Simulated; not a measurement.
# Al2O3 (R-3c): As_O, q = 0, part 2 of 2

Aim: the structure, spin and electronic states of As_O in Al2O3 (R-3c) with charge 0. The model is a cell of 80 host atoms with 1 O taken out and 1 As put in.

Plane-wave PAW DFT, PBEsol; relaxation and single points of a defect supercell.

So far: The structure; Relaxation, PBEsol.

**3. Single point on the relaxed structure**

Level of this step: plane-wave PAW DFT, PBEsol; single point of a neutral defect supercell on the structure relaxed with PBEsol; PAW set soft_1.

Defect states can disperse in a cell of this size, so the energy is taken again at a 2×2×2 shifted mesh, on the relaxed structure. This run also reports how far each state near the gap is spread, and the spin density at the nuclei.

The sampling is now a 2×2×2 shifted mesh.

Contents of q0_M1.point/input.yaml:

```yaml
crystal:
  checkpoint: "../q0_M1.relax.run"
  host: checkpoint
basis:
  ecutwfc: 420
  xc_grid: 2
hamiltonian:
  xc: pbesol
  pseudopotentials: { kind: paw, paw: { folder: soft_1 }, xc_functional: pbe }
kpoints:
  mp_grid: { grid: [2, 2, 2], shift: [0.5, 0.5, 0.5] }
magnetization:
  spin_polarized: true
  initial_magnetization: 1
  spin_locking: { lock_magnetization: hard }
scf:
  occupations: { method: fermi_dirac, width: 0.01 }
  max_iter: 60
output:
  forces: true
  eigenvalues: true
  charged_corrections:
    epsilon: [3.29, 3.29, 3.26]
    static_epsilon: [9.66, 9.66, 11.75]
    defect_position: [0.625, 0.277916, 0.472084]
  eigenstates: { localisation: true }
  populations: true
  efg: {}
checkpoint:
  read: "../q0_M1.relax.run"
  write: "../q0_M1.point.run"
  compress: false
  write_wavefunctions: false
  write_every: 100000
```

The run is started by

```sh
dft run input.yaml --threads 4 --pin off --max-ram 7536MiB --backend cpu --events-out ev --progress --plain --runs-dir out
```

Numbers of over 12 decimals in the logs are rounded to 6 here.

The program printed:

```text
[...]
crystal.checkpoint: the structure is that of <dir>, a `relax` run, at its step 6: its result, under pbesol at a charge of 0 e; 80 atoms read, 0 with a starting moment; crystal.structure_sha256 for this input is
[...]
Crystal: 80 atoms, lattice volume = 684.717 Å³
Basis set: ecut = 420 eV, 13355 PW (Γ), exchange–correlation on 144×144×144 points (8 copies of the dense FFT grid, shifted against one another)
Bands: 277, of which v1, the nominal top of the filled ones, is band 197 counted from 1 (196 counted from 0)
Symmetry: 1 space group operations
[...]
k-points: 4 of 8 (time reversal used)
[...]
Stability of the state it starts from, as read at its close in the collinear treatment: not read negative (Ritz values of 1 − χ₀K, real part plus size of imaginary part, from 0.99 to 1.8, by its mixing steps under no symmetry); [...]
Starting moments: Σ|m| = 1 μB on 80 of 80 sites; this step starts from the density that it was given
[...]
iter 1 solved again at ethr=2.75e-7 eV; its pass at ethr=3.10e-3 eV (dr2=1.08e-3 eV) is discarded
[...]
SCF iter   7: F=-48073.810966 eV  HF=-48073.810966 eV  |F-HF|=4.51e-10  |Δ(HF+E_count)|=   6.42e-9  Δρ=3.58e-7 (↑3.58e-7 ↓3.56e-7)  dr2=2.54e-9  dr2_m=5.36e-11  M=1.000 μB ∫|m|=1.073 μB  ethr=3.91e-12  ⟨swp⟩=3.0  Hψ=4262  notcnv=0
SCF 1 converged in 7 iterations: F = -48073.810966 eV  dr2 = 2.54e-9
[...]
SCF converged after 7 iterations
[...]
Magnetization: 1.0000 μB (197.0000 up, 196.0000 down)
Absolute magnetization: 1.0742 μB (∫|ρ↑−ρ↓|, with the PAW one-centre terms)
[...]
Per-site moments (μB) at R_I (Å): [(4.5561347794735834e-5, 0.755963), (-0.000895701, 0.729338), (9.676020977289166e-6, 0.764835), [... 77 left out ...]
Free energy (F): -48073.810966 eV
[...]
Internal energy: -48073.810966 eV  (E = F + TS)
E sigma→0 (E₀):  -48073.810966 eV
Fermi energy:    10.753737 (↑ 12.295967, ↓ 10.651444) eV
[...]
--- Forces (eV/Å), atoms counted from 1 ---
  atom   1  Al    -0.00356321    -0.00065333    -0.00065510
  atom   2  Al    -0.02805690    -0.00705855     0.00432940
  [... 13 atoms left out ...]
  atom  16  O      0.00667067     0.01284871    -0.00115629
  [... 24 atoms left out ...]
  atom  41  Al     0.02054872     0.02292256    -0.00471693
  [... 3 atoms left out ...]
  atom  45  O      0.00051889    -0.00173951    -0.00079805
  [... 3 atoms left out ...]
  atom  49  As    -0.01385723     0.02136335     0.00060379
  [... 3 atoms left out ...]
  atom  53  Al     0.01191555    -0.01981766    -0.00857947
  atom  54  Al     0.01168687    -0.02008102     0.00870991
  [... 2 atoms left out ...]
  atom  57  O      0.00060640    -0.00142150     0.00181317
  atom  58  O     -0.01796727     0.00816481    -0.01121850
  [... 21 atoms left out ...]
  atom  80  O     -0.01423730     0.00027312     0.00023862
  max |Σ_I F_I| component: 1.32e-6 eV/Å
--- PAW observables at the nuclei: V_zz in 10²¹ V/m², potentials from the cell's mean, atoms counted from 1 ---
  [... 2 lines on atoms farther from the defect left out ...]
  atom   2  Al V_zz =    -4.847807   η = 0.3376   by run symmetry: allowed
            electrostatic potential = -1232.822830 V   contact ρ = 10083.902140 e/Å³   contact ρ_s (e/Å³): all electrons -0.119011, valence -0.120593
  [... 26 lines on atoms farther from the defect left out ...]
  atom  16  O  V_zz =    +3.612518   η = 0.4657   by run symmetry: allowed
[...]
atom  41  Al V_zz =    -4.848089   η = 0.3367   by run symmetry: allowed
[...]
atom  45  O  V_zz =    -3.087322   η = 0.6164   by run symmetry: allowed
[...]
atom  49  As V_zz =   +46.412346   η = 0.0509   by run symmetry: allowed
[...]
atom  53  Al V_zz =    -3.122116   η = 0.2489   by run symmetry: allowed
[...]
atom  54  Al V_zz =    -3.116190   η = 0.2509   by run symmetry: allowed
[...]
atom  57  O  V_zz =    -3.089359   η = 0.6164   by run symmetry: allowed
[...]
atom  58  O  V_zz =    -3.538347   η = 0.8722   by run symmetry: allowed
[...]
atom  80  O  V_zz =    +3.613038   η = 0.4646   by run symmetry: allowed
[...]
--- Band table (eV; the first three rows and the last of 8) ---
[...]
[... further k-points left out ...]
--- Löwdin populations: 80 sites ---
  site symbol       q [e]    m [muB]
     0     Al      1.7405    -0.0003
     1     Al      1.8912    -0.0009
  [... 13 atoms left out ...]
    15      O      6.7822     0.0023
  [... 24 atoms left out ...]
    40     Al      1.8913    -0.0009
  [... 3 atoms left out ...]
    44      O      6.7562     0.0554
  [... 3 atoms left out ...]
    48     As     15.2225     0.6604
  [... 3 atoms left out ...]
    52     Al      1.8417     0.0308
    53     Al      1.8417     0.0309
  [... 2 atoms left out ...]
    56      O      6.7562     0.0554
    57      O      6.7799     0.0131
  [... 21 atoms left out ...]
    79      O      6.7822     0.0023
  spilling = 0.007819 (of n_electrons = 393.000000)
```

The job ended after 4.3 min (4 threads of Arm Neoverse N1, shared host; peak memory 4 GiB; 15 min of CPU time).

Reading the cycles: dr2 is the Hartree energy of the density residual (eV), the measure of convergence; HF is the Harris–Foulkes estimate of the energy, which meets the free energy F at convergence.

Under PBEsol at a 2×2×2 shifted mesh the largest force component on this structure is 0.03 eV/Å.

From eigenstates.tsv, first k-point; energies on the run's zero. The participation number counts the atoms that a state is spread over, of 80; bands count from 0.

```tsv
spin	band	energy (eV)	occupation	participation	largest share on	share
down	190	7.537	1.00	36.5	O47	0.05
down	191	7.634	1.00	29.0	O58	0.07
down	192	7.651	1.00	35.7	O18	0.06
down	193	7.703	1.00	33.2	O80	0.08
down	194	9.682	1.00	6.0	As49	0.37
down	195	10.159	1.00	5.4	As49	0.40
down	196	11.164	0.00	3.9	As49	0.49
down	197	14.235	0.00	78.3	O7	0.02
down	198	15.661	0.00	76.9	O7	0.02
down	199	16.404	0.00	33.0	Al53	0.08
down	200	16.542	0.00	45.7	As49	0.05
up	191	7.621	1.00	27.5	O58	0.07
up	192	7.644	1.00	37.7	O18	0.06
up	193	7.694	1.00	32.5	O80	0.08
up	194	9.522	1.00	6.1	As49	0.37
up	195	9.959	1.00	5.6	As49	0.39
up	196	10.359	1.00	3.9	As49	0.48
up	197	14.225	0.00	78.3	O7	0.02
up	198	15.646	0.00	76.8	O38	0.02
up	199	16.294	0.00	25.9	Al53	0.09
up	200	16.473	0.00	40.5	As49	0.07
up	201	16.534	0.00	56.3	As49	0.04
```

Under PBEsol at the first k-point of a 2×2×2 shifted mesh, the highest filled state is spin up, spread over 4 of 80 atoms, and the lowest empty one, 0.80 eV above it, is spin down, spread over 4 of 80 atoms.

Löwdin populations of the atoms near the centre, and their excess over far atoms of the same element, which can also hold differences between inequivalent host sites (the log counts sites from 0):

```tsv
atom	distance from the centre (Å)	electrons	excess
As49	0.20	15.222	-
Al54	2.12	1.842	0.099
Al53	2.13	1.842	0.099
Al41	2.23	1.891	0.148
Al2	2.24	1.891	0.148
O80	2.64	6.782	0.007
O16	2.64	6.782	0.007
O57	2.71	6.756	-0.019
```

The largest moments in the atoms' spheres: As49 0.23, O57 0.05, O45 0.05, O47 0.03, O65 0.03, O46 0.01 μB.

Contact couplings A = (2/3) μ0 ge μB gN μN ρs / (2S h), for each element's most abundant magnetic isotope:

```tsv
atom	isotope	distance from the centre (Å)	contact spin density (e/Å³)	A (MHz)
Al54	27Al	2.12	0.402	69.5
Al53	27Al	2.13	0.400	69.2
O45	17O	2.72	0.515	-46.2
O57	17O	2.71	0.515	-46.2
Al2	27Al	2.24	-0.119	-20.6
Al41	27Al	2.23	-0.119	-20.6
Al61	27Al	4.69	0.0931	16.1
Al12	27Al	4.68	0.0930	16.1
As49	75As	0.20	0.108	12.3
O47	17O	2.85	0.134	-12.0
```

**4. What came out**

```
charge                                                                 : 0
total moment                                                           : 1.00 μB, locked in the input
energy gained in the first finished relaxation of this state as set up : 8.48 eV, from the randomly displaced start
largest displacement from the ideal sites                              : 0.38 Å
neighbours of As49                                                     : Al 2.14, Al 2.14, Al 2.28, Al 2.28, O 2.73, O 2.73, O 2.78, O 2.78, O 2.79 Å
move of As49 off its site                                              : 0.20 Å
highest filled state at the first k-point                              : spin up, spread over 4 of 80 atoms
lowest empty state at the first k-point                                : 0.80 eV above it, spin down, spread over 4 of 80 atoms
largest contact hyperfine coupling                                     : 69 MHz (27Al, Al54)
```

What this shows: At charge 0 the cell relaxes by 8.48 eV from its start (a figure that depends in part on that start) in its first finished relaxation; after the last one (PBEsol) atoms stand up to 0.38 Å from the ideal sites; at the first k-point the highest filled state is spread over 4 of 80 atoms and the lowest empty one lies 0.80 eV above it. place-levels (PBEsol) holds charge 0 at 1 μB, and puts (+1/0) at 2.72 eV and (0/−1) at 3.52 eV above the valence top, with a gap of 6.04 eV. The energy fell by 8.480 eV from the randomly displaced start; against the sites as typed, Al2 ends farthest off, by 0.38 Å, once the mean shift is taken out. Keep in mind: PBEsol makes the gap too small and tends to spread out bound carriers.

[Logs are printed without paths, hosts, clocks, repeated set-up lines and the standing remarks that a program may print on its own settings, such as how far it seeks lower states.]

[Hosts, paths, dates, database ids (printed as entryN), source tags and the programs' standing remarks are cut or masked in the printed files.]

[A defect's name tells the site on which it was built; relaxed atoms can leave that site.]

[For some hosts the program warned that the k-mesh of the response run may be too coarse for force constants and the static dielectric constant; such warnings are not shown here.]
